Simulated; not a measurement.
## Formation energy and levels of the vacancy V_O (site 2) in B2O3 (Cmc2_1)

Aim: at which Fermi levels does V_O (site 2) in B2O3 (Cmc2_1) change its charge? The model is a cell of 80 host atoms with 1 O taken out.

Method: place-levels on PBEsol runs: charge-transition levels and formation energies with image-charge correction and potential alignment at the atomic sites.

## 1. The structure

The cell holds 79 atoms: 32 B and 47 O. Cell: a = 9.090 Å, b = 9.090 Å, c = 8.269 Å, α = 90.0°, β = 90.0°, γ = 61.2°. It derives from B2O3 (space group Cmc2_1). Nearest the centre at fractional (0.540, 0.670, 0.459): B61 at 1.50 Å, B72 at 1.51 Å, B32 at 1.51 Å, O75 at 2.37 Å, O69 at 2.39 Å, O79 at 2.39 Å, O49 at 2.40 Å, O29 at 2.40 Å.

Structure file:

```xyz
79
Lattice="7.8261 -4.6243 0.0000 7.8261 4.6243 0.0000 0.0000 0.0000 8.2688" Properties=species:S:1:pos:R:3 pbc="T T T"
B     1.2924    0.7344    2.3471
B     6.5338   -0.7344    0.2799
B     1.2924   -0.7344    0.2799
B     6.5338    0.7344    2.3471
O     3.9131   -1.1800    2.0672
O     3.9131    1.1800    0.0000
O     6.1873   -0.6025    1.7307
O     1.6388    0.6025    3.7979
O     6.1873    0.6025    3.7979
O     1.6388   -0.6025    1.7307
B     1.2924    0.7344    6.4815
B     6.5338   -0.7344    4.4143
B     1.2924   -0.7344    4.4143
B     6.5338    0.7344    6.4815
O     3.9131   -1.1800    6.2017
O     3.9131    1.1800    4.1345
O     6.1873   -0.6025    5.8651
O     1.6388    0.6025    7.9323
O     6.1873    0.6025    7.9323
O     1.6388   -0.6025    5.8651
B     5.2055    3.0465    2.3471
B    10.4468    1.5777    0.2799
B     5.2055    1.5777    0.2799
B    10.4468    3.0465    2.3471
O     7.8261    1.1321    2.0672
O     7.8261    3.4922    0.0000
O    10.1004    1.7096    1.7307
O     5.5519    2.9146    3.7979
O    10.1004    2.9146    3.7979
O     5.5519    1.7096    1.7307
B     5.2055    3.0465    6.4815
B    10.4468    1.5777    4.4143
B     5.2055    1.5777    4.4143
B    10.4468    3.0465    6.4815
O     7.8261    1.1321    6.2017
O     7.8261    3.4922    4.1345
O    10.1004    1.7096    5.8651
O     5.5519    2.9146    7.9323
O    10.1004    2.9146    7.9323
O     5.5519    1.7096    5.8651
B     5.2055   -1.5777    2.3471
B    10.4468   -3.0465    0.2799
B     5.2055   -3.0465    0.2799
B    10.4468   -1.5777    2.3471
O     7.8261   -3.4922    2.0672
O     7.8261   -1.1321    0.0000
O    10.1004   -2.9146    1.7307
O     5.5519   -1.7096    3.7979
O    10.1004   -1.7096    3.7979
O     5.5519   -2.9146    1.7307
B     5.2055   -1.5777    6.4815
B    10.4468   -3.0465    4.4143
B     5.2055   -3.0465    4.4143
B    10.4468   -1.5777    6.4815
O     7.8261   -3.4922    6.2017
O     7.8261   -1.1321    4.1345
O    10.1004   -2.9146    5.8651
O     5.5519   -1.7096    7.9323
O    10.1004   -1.7096    7.9323
O     5.5519   -2.9146    5.8651
B     9.1185    0.7344    2.3471
B    14.3599   -0.7344    0.2799
B     9.1185   -0.7344    0.2799
B    14.3599    0.7344    2.3471
O    11.7392   -1.1800    2.0672
O    11.7392    1.1800    0.0000
O    14.0134   -0.6025    1.7307
O    14.0134    0.6025    3.7979
O     9.4650   -0.6025    1.7307
B     9.1185    0.7344    6.4815
B    14.3599   -0.7344    4.4143
B     9.1185   -0.7344    4.4143
B    14.3599    0.7344    6.4815
O    11.7392   -1.1800    6.2017
O    11.7392    1.1800    4.1345
O    14.0134   -0.6025    5.8651
O     9.4650    0.6025    7.9323
O    14.0134    0.6025    7.9323
O     9.4650   -0.6025    5.8651
```

Known beforehand: the electronic dielectric constant, (3.12, 2.97, 3.02), and the static one, (6.32, 6.24, 6.26), computed on the host (DFPT, PBEsol).

The cell's shortest repeat is 8.3 Å.

## 2. Charge states

A transition level is the Fermi level at which two charge states cost the same, so each charge needs its own total energy, at its own relaxed structure.

Each atom starts 0.05 Å or so off its site in a random direction. Forces are taken at one point at (¼, ¼, ¼). The cell holds 1 electron more than the neutral one, with a uniform background that keeps it neutral on the whole. The electron count is odd, so at least one spin is unpaired; this run locks the moment at 1 μB.

One of the inputs; charge, spin and start change from state to state.

Contents of qm1_M1.relax/input.yaml:

```yaml
crystal:
  lattice:
    - [3.91306826, -2.31212515, 0.0]
    - [3.91306826, 2.31212515, 0.0]
    - [0.0, 0.0, 4.13440522]
  atoms:
    - { symbol: B, position: [0.0063255, 0.32394845, 0.567691] }
    - { symbol: B, position: [0.9936745, 0.67605155, 0.067691] }
    - { symbol: B, position: [0.32394845, 0.0063255, 0.067691] }
    - { symbol: B, position: [0.67605155, 0.9936745, 0.567691] }
    - { symbol: O, position: [0.75518604, 0.24481396, 0.50001086] }
    - { symbol: O, position: [0.24481396, 0.75518604, 1.086e-05] }
    - { symbol: O, position: [0.92088681, 0.66030242, 0.41860456] }
    - { symbol: O, position: [0.07911319, 0.33969758, 0.91860456] }
    - { symbol: O, position: [0.66030242, 0.92088681, 0.91860456] }
    - { symbol: O, position: [0.33969758, 0.07911319, 0.41860456] }
  supercell: [2, 2, 2]
  defects: [{ vacancy: 67 }]
total_charge: -1
basis:
  ecutwfc: 420
  xc_grid: 2
hamiltonian:
  xc: pbesol
kpoints:
  mp_grid: { grid: [1, 1, 1], shift: [0.25, 0.25, 0.25] }
magnetization:
  spin_polarized: true
  initial_magnetization: 1
  spin_locking: { lock_magnetization: hard }
scf:
  occupations: { method: fixed }
  max_iter: 80
output:
  forces: true
  charged_corrections: { epsilon: [3.12, 2.97, 3.02], static_epsilon: [6.32, 6.24, 6.26] }
relax:
  f_tol: 0.01
  max_steps: 80
  random_displacement: { amplitude: 0.05, seed: 7653 }
checkpoint:
  write: "../qm1_M1.relax.run"
  compress: false
  write_wavefunctions: true
  write_every: 100000
```

Command:

```bash
dft run input.yaml --threads 2 --pin off --max-ram 3768MiB --backend cpu --events-out ev --progress --plain --runs-dir out
```

The run of this state that the levels use, under PBEsol:

Contents of qm1_M1.point/input.yaml:

```yaml
crystal:
  checkpoint: "../qm1_M1.relax.run"
  host: checkpoint
total_charge: -1
basis:
  ecutwfc: 420
  xc_grid: 2
hamiltonian:
  xc: pbesol
kpoints:
  mp_grid: { grid: [1, 1, 1], shift: [0.25, 0.25, 0.25] }
magnetization:
  spin_polarized: true
  initial_magnetization: 1
  spin_locking: { lock_magnetization: hard }
scf:
  occupations: { method: fixed }
  max_iter: 80
output:
  forces: true
  eigenvalues: true
  charged_corrections:
    epsilon: [3.12, 2.97, 3.02]
    static_epsilon: [6.32, 6.24, 6.26]
    defect_position: [0.539439, 0.669738, 0.459207]
  eigenstates: { localisation: true }
  populations: true
  efg: {}
  band_densities: [{ bands: [v1, v1] }, { bands: [c1, c1] }]
  write_density: true
  write_potential: true
  volumetric_format: npy
checkpoint:
  read: "../qm1_M1.relax.run"
  write: "../qm1_M1.point.run"
  compress: false
  write_wavefunctions: false
  write_every: 100000
```

Relaxations under PBEsol at one point at (¼, ¼, ¼); times on 2 threads of Arm Neoverse V2, shared host:

| charge | moment (μB) | occupations | outcome | steps | largest displacement against the far atoms (Å) | time |
| --- | --- | --- | --- | --- | --- | --- |
| −1 | 1 | fixed | converged | 14 | 0.61 | 4.8 min |
| 0 | 0 | fixed | converged | 11 | 0.17 | 97 s |
| +1 | 1 | fixed | converged | 8 | 0.22 | 2.8 min |
| +2 | 0 | fixed | converged | 8 | 0.48 | 86 s |

Single points under PBEsol at one point at (¼, ¼, ¼); times on 2 threads of Arm Neoverse V2, shared host:

| charge | moment (μB) | occupations | outcome | time |
| --- | --- | --- | --- | --- |
| −1 | 1 | fixed | converged | 36 s |
| 0 | 0 | fixed | converged | 13 s |
| +1 | 1 | fixed | converged | 34 s |
| +2 | 0 | fixed | converged | 13 s |

Distances (Å) from the ideal centre to the nearest atoms after relaxation with PBEsol:

| charge | moment (μB) | 1. | 2. | 3. | 4. | 5. | 6. |
| --- | --- | --- | --- | --- | --- | --- | --- |
| −1 | 1 | B 0.97 | B 1.44 | B 1.44 | O 2.19 | O 2.27 | O 2.31 |
| 0 | 0 | B 1.37 | B 1.43 | B 1.45 | O 2.29 | O 2.32 | O 2.33 |
| +1 | 1 | B 1.60 | B 1.71 | B 1.73 | O 2.35 | O 2.36 | O 2.36 |
| +2 | 0 | B 1.89 | B 1.93 | B 2.00 | O 2.31 | O 2.35 | O 2.36 |

## 3. Placing the levels, PBEsol

A charged cell interacts with its images and the background, and its potential has another zero than the host's. place-levels removes the first by a point-charge model, screened by the static dielectric constant since the ions have relaxed around the charge, and the second by comparing potentials at atoms far from the defect.

The host is a run of the defect-free crystal in the same cutoffs, grids and k-points, so that basis and sampling errors cancel in part in the differences. The host is run in a cell of 10 atoms on a matching mesh. Its band edges are searched through the zone by a band path, so the gap is smaller than, or equal to, that on the mesh. Chemical potentials are energies per atom of O (O2 molecule), run with the same functional and cutoff.

Contents of levels.point.yaml:

```yaml
host:
  run: host.point.run
states: [qm1_M1.point.run, q0.point.run, qp1_M1.point.run, qp2.point.run]
geometry_from:
  qm1_M1.point.run: qm1_M1.relax.run
  q0.point.run: q0.relax.run
  qp1_M1.point.run: qp1_M1.relax.run
  qp2.point.run: qp2.relax.run
  host.point.run: host.relax.run
chemical_potentials:
  O:
    energy: -558.282649
    dataset: "<sha256 of the dataset>"
```

Command:

```bash
dft place-levels levels.point.yaml -- --threads 2 --pin off --max-ram 3768MiB
```

Numbers of over 12 decimals in the logs are rounded to 6 here.

Log:

```text
[... repeated set-up lines and file paths are left out, and long positions are rounded to six places ...]
(+2/+1) 2.674 eV above the valence edge, 5.740 eV under the conduction edge; not on the lower envelope
(+1/0) 2.018 eV above the valence edge, 6.396 eV under the conduction edge; not on the lower envelope
(0/-1) 5.383 eV above the valence edge, 3.031 eV under the conduction edge
(+2/0) 2.346 eV above the valence edge, 6.068 eV under the conduction edge: charges between them are lowest nowhere
formation energy of charge +2: +2.164 eV with the Fermi level at the valence edge
formation energy of charge +1: +4.838 eV with the Fermi level at the valence edge
formation energy of charge 0: +6.856 eV with the Fermi level at the valence edge
formation energy of charge -1: +12.239 eV with the Fermi level at the valence edge
  edges by pbesol, gap 8.414 eV; the host is sampled to repeats of 9.25 Å
  the defect's cells are sampled to repeats of 9.25 Å, like sampling
  charge +2: -31330.6744 eV with its correction of +0.916 eV, at epsilon [6.32, 6.24, 6.26], aligned at sites: -0.3212 eV, mean over 44 atomic sites at or beyond 4.13 Å from the host's site at [0.5394, 0.6698, 0.4593] by the defect at [0.5394, 0.6697, [...]
  charge +1: -31322.1586 eV with its correction of +0.146 eV, at epsilon [6.32, 6.24, 6.26], aligned at sites: -0.2431 eV, mean over 44 atomic sites at or beyond 4.13 Å from the host's site at [0.5394, 0.6698, 0.4593] by the defect at [0.5394, 0.6697, [...]
  charge 0: +0.000 eV for its dipole among its images, +0.001 omitted
  charge -1: -31303.0739 eV with its correction of +0.492 eV, at epsilon [6.32, 6.24, 6.26], aligned at sites: -0.1022 eV, mean over 44 atomic sites at or beyond 4.13 Å from the host's site at [0.5394, 0.6698, 0.4593] by the defect at [0.5394, 0.6697, [...]
  of states[3] (qp2.point.run): how wide its charge is, is not read beside other atoms or cores, and a band state would take no correction. [...]
  of states[2] (qp1_M1.point.run): how wide its charge is, is not read beside other atoms or cores, and a band state would take no correction. [...]
  of states[0] (qm1_M1.point.run): how wide its charge is, is not read beside other atoms or cores, and a band state would take no correction. [...]
```

Run time: 0.23 s. Hardware: 2 threads of Arm Neoverse V2, shared host.

Under PBEsol the gap is 8.41 eV, (+2/+1) 2.67, (+1/0) 2.02, (0/−1) 5.38 eV; the steps are inverted, so the lowest state changes at (+2/0) 2.35 eV.

Levels between the charges placed, in eV above the valence top:

|  | gap (eV) | (+2/+1) | (+1/0) | (0/−1) |
| --- | --- | --- | --- | --- |
| PBEsol | 8.41 | 2.67 | 2.02 | 5.38 |

Corrections by state:

| charge | moment (μB) | image terms and alignment (eV) | band filling (eV) | ε used | over the lowest of its charge, as the program ranks them, band filling apart (eV) |
| --- | --- | --- | --- | --- | --- |
| +2 | 0.0 | 0.916 | - | principal values (6.24, 6.26, 6.32) | 0.000 |
| +1 | 1.0 | 0.146 | - | principal values (6.24, 6.26, 6.32) | 0.000 |
| 0 | 0.0 | 0.000 | - | - | 0.000 |
| −1 | 1.0 | 0.492 | - | principal values (6.24, 6.26, 6.32) | 0.000 |

From the program's caveats on the states, each cut to its opening words:

- charge +2, +1 (1 μB), −1 (1 μB): how wide its charge is, is not read beside other atoms or cores, and a band state would take no correction
- charge +2: its displacements don't fall off away from the defect: farther atoms stand 0.025 Å off the host's places
- charge +1 (1 μB): its displacements don't fall off away from the defect: farther atoms stand 0.01 Å off the host's places

The host's formation energy from the elements is -2.457 eV per atom; it sets how far the chemical potentials can move.

Limit set by the element alone; other compounds of these elements are not counted. Chemical potentials from the elements' reference states: B 0.00 eV, O -4.10 eV. Formation energy by charge state (B-rich; gap 8.41 eV):

| charge | at valence top (eV) | at conduction bottom (eV) | correction included (eV) |
| --- | --- | --- | --- |
| +2 | -1.93 | 14.90 | 0.92 |
| +1 | 0.74 | 9.16 | 0.15 |
| 0 | 2.76 | 2.76 | 0.00 |
| −1 | 8.14 | -0.27 | 0.49 |

| Fermi level (eV) | lowest formation energy (eV) |
| --- | --- |
| 0.00 | -1.93 |
| 0.76 | -0.40 |
| 1.53 | 1.13 |
| 2.29 | 2.65 |
| 3.06 | 2.76 |
| 3.82 | 2.76 |
| 4.59 | 2.76 |
| 5.36 | 2.76 |
| 6.12 | 2.02 |
| 6.89 | 1.26 |
| 7.65 | 0.49 |
| 8.41 | -0.27 |

Limit set by the element alone; other compounds of these elements are not counted. Chemical potentials from the elements' reference states: O 0.00 eV, B -6.14 eV. Formation energies (O-rich), with the Fermi level at the valence top and at the conduction bottom (gap 8.41 eV):

| charge | at valence top (eV) | at conduction bottom (eV) | correction included (eV) |
| --- | --- | --- | --- |
| +2 | 2.16 | 18.99 | 0.92 |
| +1 | 4.84 | 13.25 | 0.15 |
| 0 | 6.86 | 6.86 | 0.00 |
| −1 | 12.24 | 3.82 | 0.49 |

Fermi level (eV), lowest formation energy (eV) and a bar from the least value:
```
     0.00       2.16 
     0.76       3.69 ##########
     1.53       5.22 ####################
     2.29       6.75 #############################
     3.06       6.86 ##############################
     3.82       6.86 ##############################
     4.59       6.86 ##############################
     5.36       6.86 ##############################
     6.12       6.12 #########################
     6.89       5.35 ####################
     7.65       4.59 ################
     8.41       3.82 ###########
```

## 4. Placing the levels, LDA

LDA on the same structure is run to see how far the result rests on the functional, though not on the errors that semilocal functionals share.

Contents of qm1_M1.lda/input.yaml:

```yaml
crystal:
  checkpoint: "../qm1_M1.relax.run"
  host: checkpoint
total_charge: -1
basis:
  ecutwfc: 420
  xc_grid: 2
hamiltonian:
  xc: lda
kpoints:
  mp_grid: { grid: [1, 1, 1], shift: [0.25, 0.25, 0.25] }
magnetization:
  spin_polarized: true
  initial_magnetization: 1
  spin_locking: { lock_magnetization: hard }
scf:
  occupations: { method: fermi_dirac, width: 0.01 }
  max_iter: 80
output:
  forces: true
  eigenvalues: true
  charged_corrections:
    epsilon: [3.12, 2.97, 3.02]
    static_epsilon: [6.32, 6.24, 6.26]
    defect_position: [0.539439, 0.669738, 0.459207]
checkpoint:
  write: "../qm1_M1.lda.run"
  compress: false
  write_wavefunctions: false
  write_every: 100000
```

Elapsed: 42 s, on 2 threads; peak memory 1.8 GiB.

Contents of levels.lda.yaml:

```yaml
host:
  run: host.lda.run
states: [qm1_M1.lda.run, q0.lda.run, qp1_M1.lda.run, qp2.lda.run]
geometry_from:
  qm1_M1.lda.run: qm1_M1.relax.run
  q0.lda.run: q0.relax.run
  qp1_M1.lda.run: qp1_M1.relax.run
  qp2.lda.run: qp2.relax.run
  host.lda.run: host.relax.run
chemical_potentials:
  O:
    energy: -552.351713
    dataset: "<sha256 of the dataset>"
```

Command:

```bash
dft place-levels levels.lda.yaml -- --threads 2 --pin off --max-ram 3768MiB
```

Log:

```text
[...]
(0/-1) 5.493 eV above the valence edge, 2.844 eV under the conduction edge
[...]
formation energy of charge +2: +2.591 eV with the Fermi level at the valence edge
formation energy of charge +1: +5.373 eV with the Fermi level at the valence edge
formation energy of charge 0: +7.459 eV with the Fermi level at the valence edge
formation energy of charge -1: +12.952 eV with the Fermi level at the valence edge
  edges by lda, gap 8.337 eV; the host is sampled to repeats of 9.25 Å
[... the lines on each state left out ...]
```

The job ended after 0.22 s (2 threads).

Under LDA the gap is 8.34 eV, (+2/+1) 2.78, (+1/0) 2.09, (0/−1) 5.49 eV; the steps are inverted, so the lowest state changes at (+2/0) 2.43 eV; the stage before (PBEsol) gave a gap of 8.41 eV and levels within 0.11 eV of these.

## 5. What a wrong or other choice does

A choice is tested by changing it alone.

levels.try1.yaml is levels.point.yaml with these lines changed:

```diff
+epsilon: 4.04
+static_epsilon: 8.34
```

Command:

```bash
dft place-levels levels.try1.yaml -- --threads 2 --pin off --max-ram 3768MiB
```

Log:

```text
[...]
(0/-1) 5.318 eV above the valence edge, 3.096 eV under the conduction edge
[...]
formation energy of charge +2: +1.904 eV with the Fermi level at the valence edge
formation energy of charge +1: +4.773 eV with the Fermi level at the valence edge
formation energy of charge 0: +6.856 eV with the Fermi level at the valence edge
formation energy of charge -1: +12.174 eV with the Fermi level at the valence edge
  edges by pbesol, gap 8.414 eV; the host is sampled to repeats of 9.25 Å
[... the lines on each state left out ...]
```

Elapsed: 0.22 s, on 2 threads of Arm Neoverse V2, shared host.

The change: single dielectric constants in place of the tensors, a third over their means.

Levels in eV above the valence top; the changed ones are not the defect's:

|  | gap (eV) | (+2/+1) | (+1/0) | (0/−1) |
| --- | --- | --- | --- | --- |
| changed | 8.41 | 2.87 | 2.08 | 5.32 |
| as set up | 8.41 | 2.67 | 2.02 | 5.38 |

The largest shift is 0.19 eV.

## 6. Cost and result

Levels between neighbouring charges, in eV above each run's own valence top:

|  | gap (eV) | (+2/+1) | (+1/0) | (0/−1) | CPU time a state at this stage (restarts are quicker than cold starts) |
| --- | --- | --- | --- | --- | --- |
| PBEsol, (¼, ¼, ¼) | 8.41 | 2.67 | 2.02 | 5.38 | 47 s |
| LDA on PBEsol structures, (¼, ¼, ¼) | 8.34 | 2.78 | 2.09 | 5.49 | 57 s |

## 7. Summary of results

* gap of the host: 8.41 eV (PBEsol)
* level (plus 2/plus 1): 2.67 eV above the valence top, not a change between lowest states
* level (plus 1/0): 2.02 eV above the valence top, not a change between lowest states
* level (0/minus 1): 5.38 eV above the valence top
* level (plus 2/0): 2.35 eV above the valence top
* lowest of the charges placed, just above the valence top (0.02 eV): +2
* lowest of the charges placed, just below the conduction bottom (0.02 eV): −1
* lowest formation energy at mid-gap of the charges run, B-rich: 2.76 eV
* lowest formation energy at mid-gap of the charges run, O-rich: 6.86 eV

Of the charges placed (−1, 0, +1 and +2), the lowest changes at 2.35 eV (+2/0) and 5.38 eV (0/−1) above the valence top, in a gap of 8.41 eV. (+2/0) passes over charge +1, which lies 0.33 eV above the two there; a lower structure or spin state of it, if missed, would change that. Charges above +2 and below −1 were not placed, so these runs say nothing of levels that involve them. States placed: +2 at 0 μB; +1 at 1 μB; 0 at 0 μB; −1 at 1 μB. Other spin states or structures, where not listed, weren't placed. Limits: one k-point off the zone centre stands for the whole zone; the images are only 8.3 Å apart; PBEsol makes the gap too small and tends to spread out bound carriers; where a gas molecule sets a chemical potential or the host's formation energy, its binding is uncorrected.

[Logs are printed without paths, hosts, clocks, repeated set-up lines and the standing remarks that a program may print on its own settings, such as how far it seeks lower states.]

[Hosts, paths, dates, database ids (printed as entryN), source tags and the programs' standing remarks are cut or masked in the printed files.]

[Where a table of states has a column of steps, it counts the stored structures, which are thinned; the runs took as many ionic steps or more.]

[A defect's name tells the site on which it was built; relaxed atoms can leave that site.]

[For some hosts the program warned that the k-mesh of the response run may be too coarse for force constants and the static dielectric constant; such warnings are not shown here.]
